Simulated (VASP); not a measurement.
# Equilibrium pairing of oppositely charged defects in wurtzite ZnO: nearest shell and Bjerrum sum

A donor and an acceptor that sit side by side act on their surroundings as a dipole. They scatter carriers less than two separate charges do, and a mobile defect bound in this way no longer migrates freely. For doped ZnO it therefore matters what share of the defects is paired, and whether counting only adjacent partners is enough. We take a fixed defect A of effective charge one on the Zn sites and a mobile defect B of opposite charge on the O sites, with no particular chemical species in mind.

## From Coulomb attraction to mass action

The starting point is the attraction of two point charges in a uniform dielectric. Written as a positive binding energy at distance $r$, it is

$$E(r)=\frac{e^2}{4\pi\varepsilon_0\varepsilon r}.$$

The first approximation enters here: the macroscopic static constant $\varepsilon$ is used down to one bond length, and a single mean replaces the two components of the uniaxial crystal.

Far from any A, an O site holds a B with probability $[B]/N_0$, where $N_0$ is the density of O sites. Near an A the Boltzmann factor raises this probability. Summing over shells of $z_i$ sites gives

$$\frac{[AB]}{[A][B]}=K,\qquad K=\frac{1}{N_0}\sum_i z_i\,e^{E_i/k_BT}.$$

This assumes dilute defects, at most one partner for each, and no change of vibrational entropy on pairing. With equal total concentrations $c$ and paired share $p$, each free concentration is $(1-p)c$, so that

$$\frac{p}{(1-p)^2}=Kc,\qquad p=1-\frac{2}{1+\sqrt{1+4Kc}}.$$

The sum needs an outer limit. The radial weight $r^2e^{E(r)/k_BT}$ first falls with distance and then rises, because distant sites are so numerous. Setting its derivative to zero gives the Bjerrum distance,

$$r_B=\frac{e^2}{8\pi\varepsilon_0\varepsilon k_BT},$$

at which the binding is $2k_BT$. Partners inside it are counted as paired.

## The nearest shell in ZnO

| quantity | symbol | value | unit | origin |
| --- | --- | --- | --- | --- |
| static dielectric constant (geometric mean) | $\varepsilon$ | 9.439 | – | computed [1] |
| distance to the nearest O sites | $d_1$ | 1.95 | Å | from the cell |
| number of these sites | $z_1$ | 4 | – | from the cell |
| density of O sites | $N_0$ | 4.38×10²² | cm⁻³ | from the cell |
| concentration of each partner | $c$ | 1.00×10¹⁷ | cm⁻³ | chosen condition |
| temperature | $T$ | 700 | K | chosen condition |

[1] Computed: VASP 6.6.1, plane waves and PAW, Kohn-Sham DFT, LDA.

Constants: $e^2/4\pi\varepsilon_0$ = 14.4 eV Å; $k_B$ = 8.6173×10⁻⁵ eV/K.

In wurtzite each Zn has four O neighbours at nearly equal distances. We first place all four at $d_1$. The binding energy is

$$E_1=\frac{e^2/4\pi\varepsilon_0}{\varepsilon d_1}=\frac{14.4\ \text{eV Å}}{9.439\times1.95\ \text{Å}}=0.7824\ \text{eV},$$

and the thermal energy is

$$k_BT=8.6173\times10^{-5}\ \text{eV/K}\times700\ \text{K}=0.06032\ \text{eV}.$$

The association constant follows as

$$K_1=\frac{z_1}{N_0}e^{E_1/k_BT}=\frac{4}{4.38\times10^{22}\ \text{cm}^{-3}}\exp\!\left(\frac{0.7824}{0.06032}\right)=3.92\times10^{-17}\ \text{cm}^3.$$

Multiplied by the concentration, it gives a pure number:

$$K_1c=3.92\times10^{-17}\ \text{cm}^3\times1.00\times10^{17}\ \text{cm}^{-3}=3.92.$$

The paired share is then

$$p_1=1-\frac{2}{1+\sqrt{1+4\times3.92}}=1-\frac{2}{1+4.084}=0.607.$$

Half pairing, $p=1/2$, requires $Kc=2$. Solved for the temperature, this gives

$$T_{1/2}=\frac{E_1}{k_B\ln(2N_0/z_1c)}=\frac{0.7824\ \text{eV}}{8.6173\times10^{-5}\ \text{eV/K}\times\ln(2.190\times10^{5})}=738\ \text{K}.$$

## All shells inside the Bjerrum distance

The border lies at

$$r_B=\frac{14.4\ \text{eV Å}}{2\times9.439\times0.06032\ \text{eV}}=12.6\ \text{Å}.$$

For the fuller count, one Zn site is taken as origin, every O site within $r_B$ is listed, and $e^{E(r)/k_BT}$ is summed with the actual distances. The sum divided by $N_0$ is $K$, and the same root gives $p$. The first shells contribute as follows.

First shells (from the lattice of the cell):

| r (Å) | sites | E (eV) | z exp(E/kT) |
| --- | --- | --- | --- |
| 1.95 | 3 | 0.782 | 1.29×10⁶ |
| 1.96 | 1 | 0.778 | 4.02×10⁵ |
| 3.21 | 1 | 0.475 | 2640 |
| 3.74 | 3 | 0.408 | 2590 |
| 3.75 | 6 | 0.407 | 5090 |
| 4.53 | 6 | 0.337 | 1600 |

The sixteen sites from 3.21 to 4.53 Å together add about $1.2\times10^4$, less than one percent of what the four neighbours contribute. The few hundred sites farther out add, by a rough count, less again.

| quantity | estimate | reference | unit | estimate less reference |
| --- | --- | --- | --- | --- |
| association constant | 3.92×10⁻¹⁷ | 3.95×10⁻¹⁷ (a) | cm³ | −3.0×10⁻¹⁹ (−0.8 %) |
| paired share | 0.607 | 0.608 (a) | – | −0.0010 (−0.2 %) |

(a) Sum over all lattice sites inside the Bjerrum distance.

The two counts agree: about 61 % of the defects are paired in either case. The difference in $K$ lies within the rounding of the bond length. Since $E_1/k_BT$ is about 13, a doubt of 0.005 Å in $d_1$ moves $K$ by about 3 %. The tabulated weights, added and divided by $N_0$, give about $3.9\times10^{-17}$ cm³, which agrees with the reference within the same rounding.

## How far the share can be trusted

The reference uses the same point charges and the same $\varepsilon$, so the agreement justifies cutting off the sum but says nothing about the binding energy. That energy is the weak point. At one bond length, strain, chemical bonding and incomplete screening shift it by tenths of an eV. A shift of only 0.1 eV changes $K$ by a factor of about five, which would move the share to about 0.8 or to about one third.

The computed $\varepsilon$ probably errs in a known direction. LDA makes the band gap of ZnO far too small, which exaggerates the electronic screening. If $\varepsilon$ is too large by roughly 10 %, the true $E_1$ is higher by about 0.08 eV and $K$ by a factor of about four.

Screening by the other charges acts the opposite way, but weakly. With a screening length $\lambda$ much larger than $r$,

$$\frac{e^{-r/\lambda}}{r}\approx\frac1r-\frac1\lambda,$$

so every shell, the nearest included, loses the same energy. For the unpaired defects alone $\lambda$ is roughly 200 Å. The loss is then just under 0.01 eV, and $K$ falls by roughly a tenth. This is small beside the doubt in $E_1$, yet larger than the contribution of all the outer shells. Additional free carriers would strengthen the effect.

Finally, the result holds only if B can move at 700 K. If it stops moving at a higher temperature during cooling, the smaller share belonging to that temperature is frozen in; above $T_{1/2}$ this is less than half.

## The next calculation

The next step is to choose a definite pair of defects and compute its binding energy in relaxed supercells, adjacent against well separated, with a hybrid functional that opens the gap. Weaker electronic screening and its incompleteness at short range would both raise $E_1$, and with it $K$, the paired share and $T_{1/2}$. Strain and bonding can add to this or oppose it, and their sign depends on the defects chosen. Further shells would change almost nothing.

Measured cost of this study's runs, whether or not they are used above (VASP, LDA, ZnO, 4 atoms, cutoff 520 eV), all on 8 MPI ranks of AMD EPYC 9R14 (Zen 4), shared host:

| run | k-mesh | runs | wall time |
| --- | --- | --- | --- |
| cell relaxation | 12×12×6 | 2 | 9.2 to 62 s each |
| DFPT phonons and dielectric response | 14×14×8 | 1 | 6 min |

[Starting structures of one or more of these runs were taken from the Crystallography Open Database.]
